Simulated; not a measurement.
# LuH2 (Fm-3m): cost and accuracy of phonon frequencies, part 2 of 3

Wanted: the same phonon run on LuH2 (Fm-3m) at several levels of theory.

DFT PBEsol, scalar-relativistic, plane waves, PAW; PAW set soft_1 (the session's first sound run).

So far. Step 3 (Tight relaxation): The forces vanish by symmetry and the pressure is 0.001 GPa, within the tolerances set. The cell now holds 10.15 Å³/atom.

### 4. Phonons at this level, cutoff 420 eV, level PBEsol, PAW; PAW set soft 1

Phonons at the base level, against which the other rungs are read.

Contents of input.yaml:

```yaml
crystal:
  lattice:
    - [0.0, 2.4787568288, 2.4787568288]
    - [2.4787568288, 0.0, 2.4787568288]
    - [2.4787568288, 2.4787568288, 0.0]
  atoms:
    - { symbol: Lu, position: [0.0, 0.0, 0.0] }
    - { symbol: H, position: [0.25, 0.25, 0.25] }
    - { symbol: H, position: [0.75, 0.75, 0.75] }
kpoints:
  mp_grid: { grid: [16, 16, 16] }
hamiltonian:
  xc: pbesol
  pseudopotentials: { kind: paw, paw: { folder: soft_1 }, xc_functional: pbe }
scf:
  occupations: { method: methfessel_paxton, width: 0.2 }
output:
  eigenvalues: true
phonons:
  method: dfpt
```

The run is started by

```
dft run input.yaml --threads 4 --pin off --max-ram 16384MiB --backend cpu --events-out ev --progress --plain --runs-dir out
```

Numbers of over 12 decimals in the logs are rounded to 6 here.

Output:

```text
zone centre: on kpoints.mp_grid the ground state, and the responses unless they are solved on pairs of k-points, stand on 349 of the mesh's 4096 k-points, reduced under 8 symmetry operations, with k and −k counted as one. Each operation leaves every solved displacement unchanged or reverses it
[...]
Crystal: 3 atoms, lattice volume = 30.460 Å³
Basis set: ecut = 420 eV, 609 PW (Γ), exchange–correlation on 48×48×48 points (8 copies of the dense FFT grid, shifted against one another)
Bands: 18, of which v1, the nominal top of the filled ones, is band 14 counted from 1 (13 counted from 0)
Symmetry: 48 space group operations
k-points: 349 of 4096 (irreducible under 8 space group operations, time reversal used)
[...]
SCF iter   1: F=—  HF=-14646.327606 eV  |F-HF|=—  |Δ(HF+E_count)|=         —  Δρ=9.14e-2  dr2=2.08e0  ethr=3.10e-3  ⟨swp⟩=5.2  Hψ=36826  notcnv=0
[...]
SCF iter  12: F=-14645.567907 eV  HF=-14645.567907 eV  |F-HF|=1.82e-12  |Δ(HF+E_count)|=  1.82e-12  S|Δr|=    0.00e0  Δρ=3.28e-8  dr2=1.27e-13  ethr=1.00e-12  ⟨swp⟩=11.3  Hψ=49791  notcnv=0
SCF 1 converged in 12 iterations: F = -14645.567907 eV  dr2 = 1.27e-13
[...]
DFPT response loops at Γ: preconditioner auto → Kerker (q_TF=auto, 2.674 Å⁻¹) (partly filled bands, converged f_vac=0.000); β = 1.00, the filter's whole step (`scf.mixing.beta` (0.50) is not read by the response loops under this deck's `scf.mixing.preconditioner`; to damp them name `kerker` or `kerker_dos`, under which they read `scf.mixing.beta`, and type it under 1.00, their step now; both keys bind the ground state too); Broyden in place of MSR1
SCF converged after 12 iterations
[...]
Free energy (F): -14645.567907 eV
[...]
Internal energy: -14645.567708 eV  (E = F + TS)
E sigma→0 (E₀):  -14645.567858 eV
Entropy (-TS):   -0.000199 eV (-0.066 meV/atom)
Fermi energy:    13.778814 eV
[...]
--- Band table (eV; the first three rows and the last of 349) ---
  k-point 0: bands = [... 10 lower, 9.0851, 9.0851, 13.4681, 15.1952, 15.1952, 15.1952, 18.1705, 18.1705]
  k-point 1: bands = [... 10 lower, 9.0815, 9.0852, 12.9432, 15.2506, 15.2506, 15.8342, 18.0998, 18.0998]
  k-point 2: bands = [... 10 lower, 9.0719, 9.0855, 12.1096, 15.3943, 15.3943, 16.9851, 17.9439, 17.9439]
  k-point 348: bands = [... 10 lower, 9.0478, 9.3875, 9.3875, 12.6438, 15.6065, 20.1141, 20.5689, 20.5689]
--- Phonons (Γ-DFPT): 2 representative perturbations + reference, on 349 of 4096 k-points (Σ response iterations 7) ---
  k mesh reduced under 8 symmetry operations, with k and −k counted as one. Each operation leaves every solved displacement unchanged or reverses it
  ASR residual: 1.614e-5 → 0.000e0 eV/Å²; symmetrization residual: 2.675e-8 eV/Å²
  ASR residual per site (eV/Å²): 1.61e-5 1.72e-7 1.72e-7
  Γ frequencies (cm⁻¹): 0.00 0.00 0.00 996.92 996.92 996.92 1206.70 1206.70 1206.70
  non-analytic LO–TO correction: not included (Born effective charges unavailable; polar crystals: no LO–TO splitting at Γ)
```

It took 19 s on 4 threads of Arm Neoverse V1, shared host; peak memory 0.81 GiB; 72 s of CPU time.

Numbers from this step:

```
sum-rule residual before enforcement                    : 1.61e-5 eV/Å²
point group                                             : m-3m
highest optical mode at the zone centre (no LO-TO term) : 1207 cm⁻¹
lowest optical zone-centre mode                         : 996.9 cm⁻¹
```

Patterns of degenerate modes are one choice out of their space. Modes at Γ, with each element's share of the kinetic energy:

```
mode  frequency (cm⁻¹)  symmetry  Lu %  H %
   1               0.0  acoustic    99    1
   2               0.0  acoustic    99    1
   3               0.0  acoustic    99    1
   4             996.9       T1u     1   99
   5             996.9       T1u     1   99
   6             996.9       T1u     1   99
   7            1206.7       T2g     0  100
   8            1206.7       T2g     0  100
   9            1206.7       T2g     0  100
```

Displacements in mode 4 (996.9 cm⁻¹), the largest set to 1:
```
Lu1  0.00  0.00 -0.01
H2   0.00 -0.05  1.00
H3   0.00 -0.05  1.00
```

Displacements in mode 9 (1206.7 cm⁻¹), the largest set to 1:
```
Lu1  0.00  0.00  0.00
H2  -0.66 -0.15  1.00
H3   0.66  0.15 -1.00
```

Acoustic zeros apart, the lowest mode solved is real, 997 cm⁻¹.

### 5. Relaxation at the next level, cutoff 420 eV, level LDA, PAW; PAW set soft 1

LDA is the simplest rung. It overbinds, so a smaller cell is to be expected. The cell is relaxed at this level first, starting from the base cell; the level goes from PBEsol, PAW; PAW set soft_1 to LDA, PAW; PAW set soft_1.

This step: DFT LDA, scalar-relativistic, plane waves, PAW; PAW set soft_1.

input.yaml, the sections that differ from step 4:

```yaml
hamiltonian:
  xc: lda
  pseudopotentials: { kind: paw, paw: { folder: soft_1 }, xc_functional: pbe }
output:
  forces: true
  stress: true
  eigenvalues: true
  write_density: true
  write_potential: true
  elf: true
  volumetric_format: npy
relax:
  adjacent_minimum: "off"
  f_tol: 0.001
  max_steps: 60
  cell: { stress_tol: 0.01 }
# crystal, kpoints, scf: as in step 4
# phonons: removed
```

Output:

```text
[...]
Crystal: 3 atoms, lattice volume = 30.460 Å³
Basis set: ecut = 420 eV, 609 PW (Γ)
Bands: 18, of which v1, the nominal top of the filled ones, is band 14 counted from 1 (13 counted from 0)
Symmetry: 48 space group operations
[...]
k-points: 145 of 4096
[...]
k-point 144: bands = [... 10 lower, 9.3347, 9.6945, 9.6945, 12.9030, 15.9291, 20.4798, 21.0243, 21.0243]
--- Relaxed structure (4 steps of the walk, 3 accepted, 1 SCFs on fresh bases) ---
[...]
cell:  # Å, volume = 29.5831 Å³
    - [0, 2.454734, 2.454734]
    - [2.454734, 0, 2.454734]
    - [2.454734, 2.454734, 0]
  atoms:
    - { symbol: Lu, position: [0, 0, 0] }
    - { symbol: H, position: [0.25, 0.25, 0.25] }
    - { symbol: H, position: [0.750000, 0.750000, 0.750000] }
[key lines of the parts left out:]
SCF converged after 8 iterations
Free energy (F): -14527.004678 eV
Fermi energy:    14.038409 eV
P = ⅓ Tr σ = -0.0024 GPa (-0.024 kbar)
```

The job ended after 9.9 s (4 threads; peak memory 0.39 GiB; 36 s of CPU time).

Step by step:

```
step  energy less that of the first step (eV)  largest force component (eV/Å)  pressure (GPa)  volume (Å³)
   1                                   0.0000                          0.0000           -2.91        30.46
   2                                   0.0211                          0.0000            6.56        27.98
   3                                  -0.0088                          0.0000           -0.23        29.65
   4                                  -0.0089                          0.0000            0.01        29.58
  5*                                  -0.0082                          0.0000            0.00        29.58
```

Relaxation steps marked * repeat the geometry before them on a plane-wave basis chosen anew for their cell, so energy and pressure can jump there. Relaxation step 2 was tried and not accepted.

Forces are held to the 48 operations that the run works with; a distortion that breaks them can't arise in this run.

```csv
"conventional cell, symmetrised",before,after,change
a (Å),4.958,4.909,-1.0 %
b (Å),4.958,4.909,-1.0 %
c (Å),4.958,4.909,-1.0 %
volume (Å³/atom),10.15,9.86,-2.9 %
```

The relaxed structure:

```
Lu H
1.0
     0.00000    2.45473    2.45473
     2.45473    0.00000    2.45473
     2.45473    2.45473    0.00000
Lu H
1 2
Direct
  0.00000 0.00000 0.00000
  0.25000 0.25000 0.25000
  0.75000 0.75000 0.75000
```

This step gave:

| Property | Result |
| --- | --- |
| pressure | -0.002375 GPa |
| volume per atom | 9.861 Å³ |

Valence density in the ac plane of a cell with a along [110], b along [-110] and c along [001] of the cube at fractional y = 0.000, with atoms of Lu and H within 0.2 Å of it. It is the smooth field of the valence electrons, not physical close to the nuclei.

Ten steps, logarithmic in the rise over the least value, from '_' (0 e/Å³) to '@' (39 e/Å³), each cell a mean:
```
@@##--________--##@@%%++..______..++%%
++==............==++++::..........--++
....__..::::..__......__..::--::......
______..::::..____________::--::______
________....______________......______
______________________________________
______________________________________
______________________________________
______........____________..::..______
______..----..____________::--::______
--::....::::....::----......::......--
##++::________::++##**==..______..==**
@@##--______..--##@@@@++::______::++@@
```
Columns run along a (6.9 Å), rows up along c (4.9 Å), edges of the conventional cell, whose origin can differ from the input's. Atoms in or near the plane, at fractional coordinates: Lu at (0.00, 0.00), Lu at (0.50, 0.00), H at (0.25, 0.25), H at (0.75, 0.25), H at (0.25, 0.75), H at (0.75, 0.75).

ELF in the ac plane of a cell with a along [110], b along [-110] and c along [001] of the cube at fractional y = 0.000, with atoms of Lu and H within 0.2 Å of it. It is the smooth field of the valence electrons, not physical close to the nuclei.

Ten even steps from '0' (0.11) to '9' (1.00), each cell a mean:
```
7740120477861021268
7512772257631585136
2017996112104998301
0038998300016999610
1136886311125787421
3222332223322232222
3211111123321111123
2224554222223555322
0138997310026999520
0028998200005999500
4215995024412897214
8631541378751352157
7840000587772010277
```
Columns run along a (6.9 Å), rows up along c (4.9 Å), edges of the conventional cell, whose origin can differ from the input's. Atoms in or near the plane, at fractional coordinates: Lu at (0.00, 0.00), Lu at (0.50, 0.00), H at (0.25, 0.25), H at (0.75, 0.25), H at (0.25, 0.75), H at (0.75, 0.75).

Electrostatic potential energy in the ac plane of a cell with a along [110], b along [-110] and c along [001] of the cube at fractional y = 0.000, with atoms of Lu and H within 0.2 Å of it. With pseudopotentials it is smooth inside the atoms' cores, unlike the true potential.

Ten even steps from '_' (-72 eV) to '@' (17 eV), each cell a mean:
```
__::**%%@@@@%%**::____==%%@@@@@@%%==__
==++%%@@@@@@@@%%++====##%%@@@@@@%%##==
%%%%@@@@****@@@@%%%%%%%%@@%%**%%@@%%%%
@@@@@@@@****@@@@@@@@@@@@@@%%**%%@@@@@@
@@@@@@@@@@@@@@@@@@@@@@@@@@@@@@@@@@@@@@
@@@@@@@@@@@@@@@@@@@@@@@@@@@@@@@@@@@@@@
@@@@@@@@@@@@@@@@@@@@@@@@@@@@@@@@@@@@@@
@@@@@@@@@@@@@@@@@@@@@@@@@@@@@@@@@@@@@@
@@@@@@@@%%%%@@@@@@@@@@@@@@@@##@@@@@@@@
@@@@@@@@****@@@@@@@@@@@@@@##++##@@@@@@
**##%%@@%%%%@@%%##**##%%@@%%##%%@@%%##
..==##@@@@@@@@##==..::**%%@@@@@@%%++::
__..**%%@@@@%%**..____==##@@@@@@##--__
```
Columns run along a (6.9 Å; values clipped at the 3rd and 97th percentile), rows up along c (4.9 Å), edges of the conventional cell, whose origin can differ from the input's. Atoms in or near the plane, at fractional coordinates: Lu at (0.00, 0.00), Lu at (0.50, 0.00), H at (0.25, 0.25), H at (0.75, 0.25), H at (0.25, 0.75), H at (0.75, 0.75).

The volume is 9.86 Å³/atom, -2.9 % against the base level.

### 6. Phonons at this level, cutoff 420 eV, level LDA, PAW; PAW set soft 1

Phonons at this level's own cell.

input.yaml, the sections that differ from step 5:

```yaml
crystal:
  lattice:
    - [0.0, 2.4547337163, 2.4547337163]
    - [2.4547337163, 0.0, 2.4547337163]
    - [2.4547337163, 2.4547337163, 0.0]
  atoms:
    - { symbol: Lu, position: [0.0, 0.0, 0.0] }
    - { symbol: H, position: [0.25, 0.25, 0.25] }
    - { symbol: H, position: [0.75, 0.75, 0.75] }
output:
  eigenvalues: true
phonons:
  method: dfpt
# kpoints, hamiltonian, scf: as in step 5
# relax: removed
```

Output:

```text
[...]
Crystal: 3 atoms, lattice volume = 29.583 Å³
Basis set: ecut = 420 eV, 561 PW (Γ), exchange–correlation on 48×48×48 points (8 copies of the dense FFT grid, shifted against one another)
Bands: 18, of which v1, the nominal top of the filled ones, is band 14 counted from 1 (13 counted from 0)
Symmetry: 48 space group operations
k-points: 349 of 4096 (irreducible under 8 space group operations, time reversal used)
[...]
k-point 2: bands = [... 10 lower, 9.3605, 9.3753, 12.4353, 15.6363, 15.6363, 17.3420, 18.2347, 18.2347]
  k-point 348: bands = [... 10 lower, 9.3347, 9.6945, 9.6945, 12.9030, 15.9291, 20.4798, 21.0243, 21.0243]
[...]
ASR residual: 4.237e-5 → 0.000e0 eV/Å²; symmetrization residual: 9.029e-7 eV/Å²
  ASR residual per site (eV/Å²): 4.24e-5 1.16e-6 1.16e-6
  Γ frequencies (cm⁻¹): 0.00 0.00 0.00 1023.72 1023.72 1023.72 1233.37 1233.37 1233.37
[...]
[key lines of the parts left out:]
SCF converged after 12 iterations
Free energy (F): -14527.004678 eV
Fermi energy:    14.038409 eV
```

The job ended after 19 s (4 threads; peak memory 0.79 GiB).

The highest optical mode at the zone centre (no LO-TO term) is 1233.4 cm⁻¹, +26.7 cm⁻¹ against the base run, at a volume -2.9 % from the base. Acoustic zeros apart, the lowest mode solved is real, 1024 cm⁻¹.

### 7. Relaxation at the next level, cutoff 500 eV, level r2SCAN, PAW; PAW set soft 1

The meta-GGA r2SCAN uses the kinetic energy density and often gives cells nearer experiment than a GGA. The cell is relaxed at this level first, starting from the base cell; the level goes from PBEsol, PAW; PAW set soft_1 to r2SCAN, PAW; PAW set soft_1, with a cutoff of 500 eV.

This step: DFT r2SCAN, scalar-relativistic, plane waves, PAW; PAW set soft_1.

Contents of input.yaml:

```yaml
crystal:
  lattice:
    - [0.0, 2.4787568288, 2.4787568288]
    - [2.4787568288, 0.0, 2.4787568288]
    - [2.4787568288, 2.4787568288, 0.0]
  atoms:
    - { symbol: Lu, position: [0.0, 0.0, 0.0] }
    - { symbol: H, position: [0.25, 0.25, 0.25] }
    - { symbol: H, position: [0.75, 0.75, 0.75] }
kpoints:
  mp_grid: { grid: [16, 16, 16] }
hamiltonian:
  xc: r2scan
  pseudopotentials: { kind: paw, paw: { folder: soft_1 } }
scf:
  occupations: { method: methfessel_paxton, width: 0.2 }
output:
  forces: true
  stress: true
  eigenvalues: true
relax:
  adjacent_minimum: "off"
  f_tol: 0.001
  max_steps: 60
  cell: { stress_tol: 0.01 }
```

Output:

```text
[...]
Crystal: 3 atoms, lattice volume = 30.460 Å³
Basis set: ecut = 500 eV, 749 PW (Γ), exchange–correlation on 108×108×108 points (64 copies of the dense FFT grid, shifted against one another)
Bands: 18, of which v1, the nominal top of the filled ones, is band 14 counted from 1 (13 counted from 0)
Symmetry: 48 space group operations
[...]
k-points: 145 of 4096
[...]
k-point 144: bands = [... 10 lower, 8.6526, 8.9179, 8.9179, 12.5082, 15.7666, 20.1069, 20.6011, 20.6011]
--- Relaxed structure (4 steps of the walk, 3 accepted, 1 SCFs on fresh bases) ---
[...]
cell:  # Å, volume = 31.1197 Å³
    - [0, 2.496521, 2.496521]
    - [2.496521, 0, 2.496521]
    - [2.496521, 2.496521, 0]
  atoms:
    - { symbol: Lu, position: [0, 0, 0] }
    - { symbol: H, position: [0.250000, 0.250000, 0.250000] }
    - { symbol: H, position: [0.75, 0.75, 0.75] }
[key lines of the parts left out:]
SCF converged after 8 iterations
Free energy (F): -14778.461841 eV
Fermi energy:    13.709659 eV
P = ⅓ Tr σ = 0.0022 GPa (0.022 kbar)
```

Run time: 21 s. Hardware: 4 threads; peak memory 0.49 GiB; 78 s of CPU time.

(Continued in part 3 of 3.)

[Logs are printed without paths, hosts, clocks, repeated set-up lines and the standing remarks that a program may print on its own settings, such as how far it seeks lower states.]

[Hosts, paths, dates, database ids (printed as entryN), source tags and the programs' standing remarks are cut or masked in the printed files.]
